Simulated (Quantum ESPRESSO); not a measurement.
# Calculated records

```
! title: Core-hole calculation of the Mg K edge in Sr2MgReO6 (I4/m)
! method: X-ray absorption near-edge structure, plane-wave PAW LDA, one-electron final states by a Lanczos continued fraction (and 3 further levels or steps)
! program: Quantum ESPRESSO 7.5
! settings of one run: absorber element Mg, edge K, core hole XCH, operator dipole, 7×7×7 k-mesh, broadening Lorentzian half width 0.4 eV, core width tabulated 0.36 eV, cutoff 51 Ry, hole distance 5.621 Å
! notes: 2 further runs of this session are left out of this account as redundant. The primitive cell holds an odd number of electrons, so a spin-paired run has to come out metallic; that is right for a metal, but some such compounds are magnetic or distorted insulators. The holes are only 5.6 Å apart, so the shape is probably not converged with cell size; no larger cell was run here. The structure is a computed Materials Project entry and may be a hypothetical form.
! absorber and edge: Mg K, atom 4 of the ground-state input (counted from 1)
! surroundings: 6 O at 2.07 Å (octahedral, site symmetry 4/m)
! highest intensity below 16 eV: 9.2 eV above the zero, height 3.93
! photon energy of the zero, with the added terms: 1294.7 eV (raw 1307.6 eV; LDA puts this hole about 6 eV below PBE, itself good to a few eV)
CELL_PARAMETERS angstrom
-2.81032 2.81032 4.01810
2.81032 -2.81032 4.01810
2.81032 2.81032 -4.01810
ATOMIC_POSITIONS crystal
Re 0.00000 0.00000 0.00000
Sr 0.75000 0.25000 0.50000
Sr 0.25000 0.75000 0.50000
Mg 0.50000 0.50000 0.00000
O 0.20904 0.72616 0.93520
O 0.79096 0.27384 0.06480
O 0.27384 0.20904 0.48289
O 0.72616 0.79096 0.51711
O 0.75756 0.75756 0.00000
O 0.24244 0.24244 0.00000
```

Measured cost of this study's runs, whether or not they are used above (LDA, Sr2MgReO6, 10 atoms), on shared hosts:

| program | run | k-mesh | cutoff | core hole | hardware | runs | wall time |
| --- | --- | --- | --- | --- | --- | --- | --- |
| Quantum ESPRESSO's pw.x | SCF | 7×7×7 | 51 Ry | – | 4 MPI ranks of AMD EPYC 9R14 (Zen 4) | 1 | 62 s |
| Quantum ESPRESSO's xspectra.x | absorption spectrum | 8×8×8 | 51 Ry | – | 4 MPI ranks of AMD EPYC 9R14 (Zen 4) | 1 | 5.7 min |
| Quantum ESPRESSO's xspectra.x | a stored spectrum broadened anew | 8×8×8 | 51 Ry | – | 1 thread of AMD EPYC 9R14 (Zen 4) | 1 | 14 s |
| Quantum ESPRESSO's pw.x | SCF | 6×6×6 | 51 Ry | – | 4 MPI ranks of AMD EPYC 9R14 (Zen 4) | 1 | 39 s |
| Quantum ESPRESSO's ld1.x | pseudopotential | – | – | XCH | 1 thread of AMD EPYC 9R14 (Zen 4) | 1 | 0.99 s |
| Quantum ESPRESSO's pw.x | SCF | 6×6×6 | 51 Ry | XCH | 4 MPI ranks of AMD EPYC 9R14 (Zen 4) | 2 | 45 s each |
| Quantum ESPRESSO's xspectra.x | absorption spectrum | 7×7×7 | 51 Ry | XCH | 4 MPI ranks of AMD EPYC 9R14 (Zen 4) | 1 | 3.7 min |
| Quantum ESPRESSO's xspectra.x | a stored spectrum broadened anew | 7×7×7 | 51 Ry | XCH | 1 thread of AMD EPYC 9R14 (Zen 4) | 1 | 10 s |
| Quantum ESPRESSO's xspectra.x | absorption spectrum (altered settings) | 1×1×1 | 51 Ry | XCH | 4 MPI ranks of AMD EPYC 9R14 (Zen 4) | 1 | 6.4 s |

Each time is that of one step. Some steps read the files of earlier runs, which need not all be listed here.

[Logs are printed without paths, hosts, clocks, repeated set-up lines and the standing remarks that a program may print on its own settings, such as how far it seeks lower states.]

[Hosts, paths, dates, database ids (printed as entryN), source tags and the programs' standing remarks are cut or masked in the printed files.]

[Lists of maxima count a maximum above −3 eV only where it reaches 4 % of the highest in the window and stands out from its surroundings by 2 % of it (1.5 % where it reaches 55 %); shoulders and weaker maxima are passed over, and of the rest the first, up to two pre-edge ones and the few strongest are named.]
